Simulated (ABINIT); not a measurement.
# SnS2 (Berndtite-2T): G0W0 with ABINIT, start to end, part 3 of 3

How does a plane-wave GW calculation on SnS2 (Berndtite-2T) run from the first input to the gap?

ABINIT 10.8.3; PBE and many-body steps on it, plane waves. Known limits of the many-body steps: not at the basis limit; screening head approximate; coarse k mesh.

So far. Step 4 (Empty states on the mesh, 3×3×2 mesh, 168 bands): On this mesh the gap is 1.900 eV. The earlier step found 1.459 eV, so this mesh misses an edge. Step 5 (Screening, 3×3×2 mesh, 154 bands, screening to 119.7 eV): Local fields lower ε∞ by 15 %. On a Γ-centred mesh this coarse the value itself is usually too large, while a short band sum pulls it down.

The database entry behind the starting cell differs from later determinations by our own check (c about 0.5 % short), so it need not match the best structure at ambient conditions.

## 6. Self-energy, 3×3×2 mesh, 154 bands, screening to 119.7 eV

The self-energy is evaluated for the states that the input lists, and the levels follow from it, in one-shot runs by the linearised quasiparticle equation.

This step: G0W0 on PBE with spin-orbit coupling, plane waves, norm-conserving pseudopotentials.

Input file run.abi:

```
acell 3*1.0 Angstrom
rprim 
  3.639000000016 -0.000000000004 0.000000000000
  -1.819500000005 3.151466444388 0.000000000000
  0.000000000000 0.000000000000 5.868000000000
ntypat 2
znucl 50 16
natom 3
typat 1 2 2
xred 
  0.000000000000 0.000000000000 0.000000000000
  0.333333333333 0.666666666667 0.250000000000
  0.666666666667 0.333333333333 0.750000000000
pp_dirpath "pseudos"
pseudos "Sn.upf, S.upf"
ecut 38
nspinor 2
ngkpt 3 3 2
nshiftk 1
shiftk 0 0 0
kptopt 1
chksymbreak 0
istwfk *1
occopt 1
irdwfk 1
optdriver 4
nband 154
gwcalctyp 0
ecutsigx 38
symsigma 0
nkptgw 2
kptgw 
  0.0000000000 0.0000000000 0.0000000000
  0.3333333333 0.0000000000 0.5000000000
bdgw 
  31 38
  31 38
ecuteps 4.4
irdscr 1
ppmodel 1
indata_prefix "in"
outdata_prefix "out"
tmpdata_prefix "tmp"
```

Launch:

```console
OMP_NUM_THREADS=1 mpirun -n 4 abinit run.abi > log
```

Numbers of over 12 decimals in the logs are rounded to 6 here.

The program printed:

```text
.Version 10.8.3 of ABINIT. v10.8.2 released Aug 2026.

 Symmetries : space group P-3 m 1 (#164); Bravais hP (primitive hexag.)
[... echo of the input left out ...]
== DATASET  1 ==================================================================
-   mpi_nproc: 4, omp_nthreads: 1 (-1 if OMP is not activated)

--- !DatasetInfo
iteration_state: {dtset: 1, }
dimensions: {natom: 3, nkpt: 6, mband: 154, nsppol: 1, nspinor: 2, nspden: 1, mpw: 5155, }
cutoff_energies: {ecut:  38.0, pawecutdg:  -1.0, }
electrons: {nelect:   3.40000000E+01, charge:   0.00000000E+00, occopt:   1.00000000E+00, tsmear:   1.00000000E-02, }

 SIGMA: Calculation of the GW corrections

 Based on a program developped by R.W. Godby, V. Olevano, G. Onida, and L. Reining.
 Incorporated in ABINIT by V. Olevano, G.-M. Rignanese, and M. Torrent.
.Using double precision arithmetic ; gwpc =  8

[... cell and pseudopotentials left out ...]
--------------------------------------------------------------------------------

 ==== K-mesh for the wavefunctions ====
 Number of points in the irreducible wedge :     6
[... list of points left out ...]
 Together with 12 symmetry operations and time-reversal symmetry
 yields    18 points in the full Brillouin Zone.

 ==== Q-mesh for screening function ====
 Number of points in the irreducible wedge :     6
[... list of points left out ...]
 Together with 12 symmetry operations and time-reversal symmetry
 yields    18 points in the full Brillouin Zone.

 vcoul_init : cutoff-mode = AUXILIARY_FUNCTION
 q-points for optical limit:   1
     1)      0.000010    0.000020    0.000030
 setmesh: FFT mesh size selected  =    36x   36x   64
          total number of points  =        82944

 Number of electrons calculated from density =   34.0000; Expected =   34.0000
 average of density, n =  0.074868
 r_s =    1.4719
 omega_plasma =   26.3939 [eV]

 === KS Band Gaps ===
  >>>> For spin  1
   Minimum direct gap =   1.9662 [eV], located at k-point      :   0.0000  0.0000  0.0000
   Fundamental gap    =   1.9003 [eV], Top of valence bands at :   0.0000  0.0000  0.0000
                                       Bottom of conduction at :   0.3333  0.0000  0.5000
 SIGMA fundamental parameters:
 PLASMON POLE MODEL  1
 number of plane-waves for SigmaX                 5155
 number of plane-waves for SigmaC and W            197
 number of plane-waves for wavefunctions          5155
 number of bands                                   154
 number of independent spin polarizations            1
 number of spinorial components                      2
 number of k-points in IBZ                           6
 number of q-points in IBZ                           6
 number of symmetry operations                      12
 number of k-points in BZ                           18
 number of q-points in BZ                           18
 number of frequencies for dSigma/dE                 9
 frequency step for dSigma/dE [eV]                0.25
 number of omega for Sigma on real axis              0
 max omega for Sigma on real axis  [eV]           0.00
 zcut for avoiding poles [eV]                     0.10

 EPSILON^-1 parameters (SCR file):
 dimension of the eps^-1 matrix on file            197
 dimension of the eps^-1 matrix used               197
 number of plane-waves for wavefunctions          5155
 number of bands                                   154
 number of q-points in IBZ                           6
 number of frequencies                               2
 number of real frequencies                          1
 number of imag frequencies                          1

 matrix elements of self-energy operator (all in [eV])

 Perturbative Calculation

--- !SelfEnergy_ee
iteration_state: {dtset: 1, }
kpoint     : [   0.000,    0.000,    0.000, ]
spin       : 1
KS_gap     :    1.966
QP_gap     :    2.878
Delta_QP_KS:    0.912
data: !SigmaeeData |
     Band     E0 <VxcDFT>   SigX SigC(E0)      Z dSigC/dE  Sig(E)    E-E0       E
       31   4.503 -13.669 -16.304   2.429   0.775  -0.290 -13.829  -0.160   4.343
       32   4.503 -13.669 -16.304   2.429   0.775  -0.290 -13.829  -0.160   4.343
       33   4.873 -13.522 -16.111   2.370   0.776  -0.289 -13.692  -0.170   4.702
       34   4.873 -13.522 -16.111   2.370   0.776  -0.289 -13.692  -0.170   4.702
       35   6.839 -13.102  -8.854  -3.324   0.803  -0.246 -12.361   0.741   7.581
       36   6.839 -13.102  -8.854  -3.324   0.803  -0.246 -12.361   0.741   7.581
       37   8.487 -11.010  -6.312  -3.936   0.814  -0.228 -10.390   0.620   9.108
       38   8.487 -11.010  -6.312  -3.936   0.814  -0.228 -10.390   0.620   9.108

--- !SelfEnergy_ee
iteration_state: {dtset: 1, }
kpoint     : [   0.333,    0.000,    0.500, ]
spin       : 1
KS_gap     :    2.447
QP_gap     :    3.360
Delta_QP_KS:    0.913
data: !SigmaeeData |
     Band     E0 <VxcDFT>   SigX SigC(E0)      Z dSigC/dE  Sig(E)    E-E0       E
       31   3.796 -12.739 -15.639   2.550   0.776  -0.288 -13.011  -0.272   3.524
       32   3.796 -12.739 -15.639   2.550   0.776  -0.288 -13.011  -0.272   3.524
       33   4.326 -13.382 -16.080   2.446   0.775  -0.290 -13.577  -0.195   4.131
       34   4.326 -13.382 -16.080   2.446   0.775  -0.290 -13.577  -0.195   4.131
       35   6.773 -12.867  -8.926  -3.044   0.801  -0.249 -12.149   0.718   7.491
       36   6.773 -12.867  -8.926  -3.044   0.801  -0.249 -12.149   0.718   7.491
       37   9.827 -11.059  -6.314  -3.999   0.808  -0.237 -10.456   0.602  10.429
       38   9.827 -11.059  -6.314  -3.999   0.808  -0.237 -10.456   0.602  10.429

== END DATASET(S) ==============================================================
================================================================================

 -outvars: echo values of variables after computation  --------
           etotal      0.0000000000E+00
            nband         154
             nkpt           6
          spgroup         164
 [... the other variables as echoed above ...]

 Calculation completed.
```

It took 60 s on 4 MPI ranks of Arm Neoverse V1, shared host; peak memory 1.3 GiB; 4 min of CPU time.

Numbers from this step:

```yaml
g0w0_gap_on_the_points_computed: 2.789 eV
starting_gap_on_the_mesh: 1.900 eV
k_of_the_valence_top: 0, 0, 0
k_of_the_conduction_bottom: 0.3333, 0, 0.5
z_at_the_valence_top: 0.776
z_at_the_conduction_bottom: 0.801
least_direct_g0w0_gap_on_the_computed_points: 2.879 eV
```

The gap on the mesh goes from 1.90 eV to 2.79 eV, a correction of +0.89 eV. The start differs from the 1.46 eV found before because the two sample other k points.

Limits: finite bands, cutoff and mesh; screening head approximate; coarse k mesh. v1 is the top filled band, c1 the lowest empty one. The levels before and after the correction (eV, zero at the valence-band top of each column):

```tsv
	conduction bottom	valence top
Kohn-Sham	1.90	0.00
G0W0	2.79	0.00
```

```tsv
	level	energy (eV)
Kohn-Sham	Γ v3	-0.370
Kohn-Sham	Γ v2-v1	0.000
Kohn-Sham	Γ c1-c2	1.966
Kohn-Sham	Γ c3	3.614
Kohn-Sham	(0.333 0 0.5) v3	-1.077
Kohn-Sham	(0.333 0 0.5) v2-v1	-0.547
Kohn-Sham	(0.333 0 0.5) c1-c2	1.900
Kohn-Sham	(0.333 0 0.5) c3	4.954
G0W0	Γ v3	-0.359
G0W0	Γ v2-v1	0.000
G0W0	Γ c1-c2	2.879
G0W0	Γ c3	4.406
G0W0	(0.333 0 0.5) v3	-1.178
G0W0	(0.333 0 0.5) v2-v1	-0.571
G0W0	(0.333 0 0.5) c1-c2	2.789
G0W0	(0.333 0 0.5) c3	5.727
```

## 7. Where the time went

Times are wall times on 4 MPI ranks of Arm Neoverse V1, shared host, good to a factor of about two.

```tsv
step	time	share	memory (GiB)
ground state	2.9 min	29 %	0.52
bands along the symmetry lines	2.2 min	22 %	0.59
empty states on the mesh	2.5 min	25 %	0.5
screening	80 s	13 %	1.7
self-energy	60 s	10 %	1.3
```

## 8. Outcome

| Property | Result |
| --- | --- |
| PBE gap | 1.44 eV, indirect |
| G0W0 gap on the mesh | 2.79 eV |
| G0W0 gap over the zone (rigid shift) | 2.33 eV |
| GW settings | 3×3×2 mesh, 154 bands, screening to 119.7 eV, Godby-Needs plasmon pole |
| known limits | not at the basis limit; screening head approximate; coarse k mesh |

**Reading.** G0W0 moves the gap on the mesh from 1.90 eV to 2.79 eV (+0.89 eV), with Z of 0.78 and 0.80 at the edges. The mesh misses the band edges by 0.46 eV in all; a rigid shift gives 2.33 eV for the zone. Local fields lower the RPA ε∞ on this mesh from 14.44 to 12.27; a Γ-centred mesh this coarse tends to raise both, most where the direct gap is narrow, while a short band sum lowers them. Only 2 of the mesh's irreducible points were corrected, so a valley elsewhere could overtake. Bands and cutoff are finite, so the gap is not at the basis limit. The miss can reach some tenths of an eV and take either sign; the mesh is an error of its own. In the G0W0 run levels were corrected at 2 k points alone, so a gap called «on the mesh» is the least over those, and an edge elsewhere would be missed. A denser mesh or path gives a starting gap of 1.44 eV: the GW mesh misses a band edge, so its gaps are not the fundamental one. The 3×3×2 mesh is coarse for this cell, which bears on the long-range parts of exchange and screening. The long-wavelength limit of the screening leaves out the non-local commutator, which shifts ε∞.

[Paths, hosts, dates, memory and timing lines, banners, echoed tables and standing remarks are left out of the program output.]

[Logs are printed without paths, hosts, clocks, repeated set-up lines and the standing remarks that a program may print on its own settings, such as how far it seeks lower states.]

[Runs of the session that timed out or met a known fault of the program may be left out.]

[Hosts, paths, dates, database ids (printed as entryN), source tags and the programs' standing remarks are cut or masked in the printed files.]

[G0W0 gaps are taken among the corrected bands and points alone; a level outside them can change the order at an edge.]

[Where the unnamed code stands beside ABINIT at settings called matched, ABINIT's density can come from a denser mesh and the files from another edition; pairs whose starting gaps differed by over 0.03 eV were left out, so agreement reads better than it is.]
